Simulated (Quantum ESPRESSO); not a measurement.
# SnS2 (Berndtite-2T): band edges, effective masses and transport

How do electrons and holes move in SnS2 (Berndtite-2T)? Find the band edges, their curvature and the transport coefficients against doping.

Program: Quantum ESPRESSO 7.5. Level of theory: DFT PBEsol, scalar-relativistic, plane waves, PseudoDojo norm-conserving pseudopotentials. Results are calculated unless marked as measured.

The database entry behind the starting cell differs from later determinations by our own check (c about 0.5 % short), so it need not match the best structure at ambient conditions.

## Step 1: The structure

Symmetry: P-3m1, No. 164, trigonal system. Conventional cell: a = 3.639 Å, b = 3.639 Å, c = 5.868 Å, α = 90.00°, β = 90.00°, γ = 120.00°. Nearest to Sn lie 6 S at 2.56 Å. Nearest to S lie 3 Sn at 2.56 Å. Farther neighbours and most contacts between anions are not listed.

## Step 2: A first look on a coarse mesh

A coarse mesh with broad smearing shows cheaply whether there is a gap and how far the cell is from rest. The later settings follow from it.

File probe.in:

```
&CONTROL
  calculation = 'scf'
  prefix      = 'x'
  outdir      = './tmp'
  pseudo_dir  = './pseudo'
  tprnfor     = .true.
  tstress     = .true.
  verbosity   = 'high'
/
&SYSTEM
  ibrav       = 0
  nat         = 3
  ntyp        = 2
  ecutwfc     = 72.0
  occupations = 'smearing'
  smearing    = 'gaussian'
  degauss     = 0.01
/
&ELECTRONS
  conv_thr         = 1.0d-07
  mixing_beta      = 0.7
  electron_maxstep = 100
/
ATOMIC_SPECIES
 Sn    118.7100  Sn.upf
 S      32.0600  S.upf
CELL_PARAMETERS angstrom
     3.639000000    0.000000000    0.000000000
    -1.819500000    3.151466000    0.000000000
     0.000000000    0.000000000    5.868000000
ATOMIC_POSITIONS crystal
 Sn     0.000000000   0.000000000   0.000000000
 S      0.333333000   0.666667000   0.250000000
 S      0.666667000   0.333333000   0.750000000
K_POINTS automatic
 6 6 4 0 0 0
```

On the command line:

```console
OMP_NUM_THREADS=1 mpirun -n 8 pw.x -nk 8 -in probe.in > probe.out
```

Output:

```text
Program PWSCF v.7.5

     This program is part of the open-source Quantum ESPRESSO suite
     for quantum simulation of materials; please cite
         "P. Giannozzi et al., J. Phys.:Condens. Matter 21 395502 (2009);
         "P. Giannozzi et al., J. Phys.:Condens. Matter 29 465901 (2017);
         "P. Giannozzi et al., J. Chem. Phys. 152 154105 (2020);
     in publications or presentations arising from this work. More details at

     Message from routine setup:
     using ibrav=0 with symmetry is DISCOURAGED, use correct ibrav instead

     G-vector sticks info
     --------------------
     sticks:   dense  smooth     PW     G-vecs:    dense   smooth      PW
     Sum         931     931    271                37493    37493    5823

     Using Slab Decomposition

     bravais-lattice index     =            0
     lattice parameter (alat)  =       6.8767  a.u.
     unit-cell volume          =     454.1313 (a.u.)^3
     number of atoms/cell      =            3
     number of atomic types    =            2
     number of electrons       =        26.00
     number of Kohn-Sham states=           17
     kinetic-energy cutoff     =      72.0000  Ry
     charge density cutoff     =     288.0000  Ry
     scf convergence threshold =      1.0E-07
     mixing beta               =       0.7000
     number of iterations used =            8  plain     mixing
     Exchange-correlation= PBESOL
                           (   1   4  10   8   0   0   0)

     celldm(1)=   6.876713  celldm(2)=   0.000000  celldm(3)=   0.000000
     celldm(4)=   0.000000  celldm(5)=   0.000000  celldm(6)=   0.000000

     crystal axes: (cart. coord. in units of alat)
               a(1) = (   1.000000   0.000000   0.000000 )
               a(2) = (  -0.500000   0.866025   0.000000 )
               a(3) = (   0.000000   0.000000   1.612531 )

     reciprocal axes: (cart. coord. in units 2 pi/alat)
               b(1) = (  1.000000  0.577350 -0.000000 )
               b(2) = (  0.000000  1.154701  0.000000 )
               b(3) = (  0.000000 -0.000000  0.620143 )

     PseudoPot. # 1 for Sn read from file:
     ./pseudo/Sn.upf
     Pseudo is Norm-conserving + core correction, Zval = 14.0
     Using radial grid of 1628 points,  6 beta functions with:
                l(1) =   0
                l(2) =   0
                l(3) =   1
                l(4) =   1
                l(5) =   2
                l(6) =   2

     PseudoPot. # 2 for S  read from file:
     ./pseudo/S.upf
     Pseudo is Norm-conserving + core correction, Zval =  6.0
     Using radial grid of 1146 points,  6 beta functions with:
                l(1) =   0
                l(2) =   0
                l(3) =   1
                l(4) =   1
                l(5) =   2
                l(6) =   2

     atomic species   valence    mass     pseudopotential
     Sn               14.00   118.71000     Sn( 1.00)
     S                 6.00    32.06000     S ( 1.00)

     12 Sym. Ops., with inversion, found

                                    s                        frac. trans.

      isym =  1     identity

 cryst.   s( 1) = (     1          0          0      )
                  (     0          1          0      )
                  (     0          0          1      )

 cart.    s( 1) = (  1.0000000  0.0000000  0.0000000 )
                  (  0.0000000  1.0000000  0.0000000 )
                  (  0.0000000  0.0000000  1.0000000 )

      isym =  2     180 deg rotation - cart. axis [1,0,0]

 cryst.   s( 2) = (     1          0          0      )
                  (    -1         -1          0      )
                  (     0          0         -1      )

 cart.    s( 2) = (  1.0000000  0.0000000  0.0000000 )
                  (  0.0000000 -1.0000000  0.0000000 )
                  (  0.0000000  0.0000000 -1.0000000 )

      isym =  3     120 deg rotation - cryst. axis [0,0,1]

 cryst.   s( 3) = (     0          1          0      )
                  (    -1         -1          0      )
                  (     0          0          1      )

 cart.    s( 3) = ( -0.5000000 -0.8660255  0.0000000 )
                  (  0.8660253 -0.5000000  0.0000000 )
                  (  0.0000000  0.0000000  1.0000000 )

      isym =  4     120 deg rotation - cryst. axis [0,0,-1]

 cryst.   s( 4) = (    -1         -1          0      )
                  (     1          0          0      )
                  (     0          0          1      )

 cart.    s( 4) = ( -0.5000000  0.8660255  0.0000000 )
                  ( -0.8660253 -0.5000000  0.0000000 )
                  (  0.0000000  0.0000000  1.0000000 )

      isym =  5     180 deg rotation - cryst. axis [0,1,0]

 cryst.   s( 5) = (    -1         -1          0      )
[...]
cart.    s( 5) = ( -0.5000000 -0.8660255  0.0000000 )
[...]
isym =  6     180 deg rotation - cryst. axis [1,1,0]

 cryst.   s( 6) = (     0          1          0      )
[...]
cart.    s( 6) = ( -0.5000000  0.8660255  0.0000000 )
[...]
isym =  7     inversion

 cryst.   s( 7) = (    -1          0          0      )
[...]
cart.    s( 7) = ( -1.0000000  0.0000000  0.0000000 )
[...]
isym =  8     inv. 180 deg rotation - cart. axis [1,0,0]

 cryst.   s( 8) = (    -1          0          0      )
[...]
cart.    s( 8) = ( -1.0000000  0.0000000  0.0000000 )
[...]
isym =  9     inv. 120 deg rotation - cryst. axis [0,0,1]

 cryst.   s( 9) = (     0         -1          0      )
[...]
cart.    s( 9) = (  0.5000000  0.8660255  0.0000000 )
[...]
isym = 10     inv. 120 deg rotation - cryst. axis [0,0,-1]

 cryst.   s(10) = (     1          1          0      )
[...]
cart.    s(10) = (  0.5000000 -0.8660255  0.0000000 )
[...]
isym = 11     inv. 180 deg rotation - cryst. axis [0,1,0]

 cryst.   s(11) = (     1          1          0      )
                  (     0         -1          0      )
                  (     0          0          1      )

 cart.    s(11) = (  0.5000000  0.8660255  0.0000000 )
                  (  0.8660253 -0.5000000  0.0000000 )
                  (  0.0000000  0.0000000  1.0000000 )

      isym = 12     inv. 180 deg rotation - cryst. axis [1,1,0]

 cryst.   s(12) = (     0         -1          0      )
                  (    -1          0          0      )
                  (     0          0          1      )

 cart.    s(12) = (  0.5000000 -0.8660255  0.0000000 )
[...]
occupation numbers
[...]
k = 0.0000-0.5774 0.0000 (  4694 PWs)   bands (ev):

[...]
occupation numbers
[...]
k = 0.0000-0.5774 0.1550 (  4672 PWs)   bands (ev):

[...]
occupation numbers
[...]
k = 0.0000-0.5774-0.3101 (  4672 PWs)   bands (ev):

[...]
occupation numbers
[...]
k = 0.1667 0.2887 0.0000 (  4683 PWs)   bands (ev):

[...]
occupation numbers
[...]
k = 0.1667 0.2887 0.1550 (  4690 PWs)   bands (ev):

[...]
occupation numbers
[...]
k = 0.1667 0.2887-0.3101 (  4678 PWs)   bands (ev):

[...]
occupation numbers
[...]
k = 0.1667 0.4811 0.0000 (  4674 PWs)   bands (ev):

[...]
occupation numbers
[...]
k = 0.1667 0.4811 0.1550 (  4693 PWs)   bands (ev):

[...]
occupation numbers
[...]
k = 0.1667 0.4811-0.3101 (  4700 PWs)   bands (ev):

[...]
occupation numbers
[...]
k = 0.3333 0.5774 0.0000 (  4629 PWs)   bands (ev):

[...]
occupation numbers
[...]
k = 0.3333 0.5774 0.1550 (  4674 PWs)   bands (ev):

[...]
occupation numbers
[...]
k = 0.3333 0.5774-0.3101 (  4662 PWs)   bands (ev):

[...]
13.7188

     occupation numbers
[...]
0.0000

          k = 0.0000 0.1925-0.1550 (  4682 PWs)   bands (ev):

[...]
12.3783

     occupation numbers
[...]
0.0000

          k = 0.0000 0.3849-0.1550 (  4682 PWs)   bands (ev):

   -14.2624 -14.1671 -14.1606 -14.1093 -14.1092  -5.9405  -4.5879   0.5984
     2.4083   4.1788   4.4961   6.3740   6.3823   8.8272  11.3027  12.5940
    13.0103

     occupation numbers
     1.0000   1.0000   1.0000   1.0000   1.0000   1.0000   1.0000   1.0000
     1.0000   1.0000   1.0000   1.0000   1.0000   0.0000   0.0000   0.0000
     0.0000

          k =-0.1667 0.4811-0.1550 (  4693 PWs)   bands (ev):

   -14.2612 -14.1833 -14.1556 -14.1137 -14.0940  -5.2604  -4.4581  -0.1428
     2.2206   3.5280   4.0752   5.5563   6.2843   9.0943  11.9667  13.0180
    13.1238

     occupation numbers
     1.0000   1.0000   1.0000   1.0000   1.0000   1.0000   1.0000   1.0000
     1.0000   1.0000   1.0000   1.0000   1.0000   0.0000   0.0000   0.0000
     0.0000

     the Fermi energy is     7.4238 ev

!    total energy              =    -201.41783997 Ry
     estimated scf accuracy    <       0.00000006 Ry
     smearing contrib. (-TS)   =      -0.00000000 Ry
     internal energy E=F+TS    =    -201.41783997 Ry

     The total energy is F=E-TS. E is the sum of the following terms:
     one-electron contribution =     -83.94596581 Ry
     hartree contribution      =      56.42391167 Ry
     xc contribution           =     -56.32309538 Ry
     ewald contribution        =    -117.57269045 Ry

     convergence has been achieved in   7 iterations

     Forces acting on atoms (cartesian axes, Ry/au):

     atom    1 type  1   force =     0.00000000   -0.00000000    0.00000000
     atom    2 type  2   force =    -0.00000000   -0.00000000    0.00524208
     atom    3 type  2   force =     0.00000000    0.00000000   -0.00524208
     The non-local contrib.  to forces
     atom    1 type  1   force =     0.00000000    0.00000000    0.00000000
     atom    2 type  2   force =     0.00000000    0.00000000   -0.19957973
     atom    3 type  2   force =     0.00000000   -0.00000000    0.19957973
     The ionic contribution  to forces
     atom    1 type  1   force =     0.00000000   -0.00000000   -0.00000000
     atom    2 type  2   force =     0.00000614   -0.00000270    9.45964648
     atom    3 type  2   force =    -0.00000614    0.00000270   -9.45964648
     The local contribution  to forces
     atom    1 type  1   force =     0.00000000    0.00000000    0.00000000
     atom    2 type  2   force =     0.00001135   -0.00000717   -9.25861543
     atom    3 type  2   force =    -0.00001135    0.00000717    9.25861543
     The core correction contribution to forces
     atom    1 type  1   force =     0.00000000    0.00000000    0.00000000
     atom    2 type  2   force =    -0.00000117    0.00000067    0.00414086
     atom    3 type  2   force =     0.00000117   -0.00000067   -0.00414086
     The Hubbard contrib.    to forces
     atom    1 type  1   force =     0.00000000    0.00000000    0.00000000
     atom    2 type  2   force =     0.00000000    0.00000000    0.00000000
     atom    3 type  2   force =     0.00000000    0.00000000    0.00000000
     The SCF correction term to forces
     atom    1 type  1   force =     0.00000000    0.00000000   -0.00000000
     atom    2 type  2   force =    -0.00000000    0.00000000   -0.00035011
     atom    3 type  2   force =     0.00000000   -0.00000000    0.00035011

     Total force =     0.007413     Total SCF correction =     0.000495

     Computing stress (Cartesian axis) and pressure

          total   stress  (Ry/bohr**3)                   (kbar)     P=       14.91
   0.00010191   0.00000000   0.00000000           14.99        0.00        0.00
   0.00000000   0.00010191   0.00000000            0.00       14.99        0.00
   0.00000000   0.00000000   0.00010025            0.00        0.00       14.75

     kinetic stress (kbar)  23696.05      0.00      0.00
                                0.00  23696.05      0.00
                                0.00      0.00  23836.28

     local   stress (kbar) -14156.92      0.01     -0.01
                                0.01 -14156.91      0.00
                               -0.01      0.00  15801.20

     nonloc. stress (kbar)  -8989.37      0.00     -0.00
                                0.00  -8989.37     -0.00
                                0.00     -0.00  -8980.25

     hartree stress (kbar)  10467.93     -0.00      0.00
                               -0.00  10467.92      0.00
                                0.00      0.00  -2658.66

     exc-cor stress (kbar)   6081.24     -0.00      0.00
                               -0.00   6081.24     -0.00
                                0.00     -0.00   6079.99

     corecor stress (kbar) -10048.08      0.00     -0.00
                                0.00 -10048.08      0.00
                               -0.00      0.00 -10050.64

     ewald   stress (kbar)  -7035.85     -0.01      0.01
                               -0.01  -7035.87     -0.00
                                0.01     -0.00 -24013.17

     hubbard stress (kbar)      0.00      0.00      0.00
                                0.00      0.00      0.00
                                0.00      0.00      0.00

     DFT-D   stress (kbar)      0.00      0.00      0.00
[...]
XDM     stress (kbar)      0.00      0.00      0.00
[...]
dft-nl  stress (kbar)      0.00      0.00      0.00
                                0.00      0.00      0.00
                                0.00      0.00      0.00

     TS-vdW  stress (kbar)      0.00      0.00      0.00
                                0.00      0.00      0.00
                                0.00      0.00      0.00

     MDB     stress (kbar)      0.00      0.00      0.00
                                0.00      0.00      0.00
                                0.00      0.00      0.00

     3D-RISM stress (kbar)      0.00      0.00      0.00
                                0.00      0.00      0.00
                                0.00      0.00      0.00

     Writing all to output data dir ./tmp/x.save/ :
     XML data file, charge density, pseudopotentials, collected wavefunctions

   JOB DONE.
```

Wall time 3.9 s (8 MPI ranks of Arm Neoverse V2, shared host); peak memory 0.08 GiB; 30 s of CPU time.

A gap read on the k-mesh alone can miss the band edges.

This step gave:

| Item | Value |
| --- | --- |
| free energy | -2740.4293 eV |
| energy per atom | -913.4764 eV |
| volume per atom | 22.43 Å³ |
| pressure | 1.491 GPa |
| gap on the ground-state mesh | 1.353 eV |

Force by atom:

```csv
atom,x (eV/Å),y (eV/Å),z (eV/Å),size
Sn1,0.000,0.000,0.000,0.000
S2,0.000,0.000,0.135,0.135
S3,0.000,0.000,-0.135,0.135
```

The cell starts compressed (1.5 GPa), and the mesh shows a gap of 1.35 eV.

(Continued in part 2 of 4.)

[Launcher and loader lines and one remark on files are left out of these logs.]

[Logs are printed without paths, hosts, clocks, repeated set-up lines and the standing remarks that a program may print on its own settings, such as how far it seeks lower states.]

[Hosts, paths, dates, database ids (printed as entryN), source tags and the programs' standing remarks are cut or masked in the printed files.]
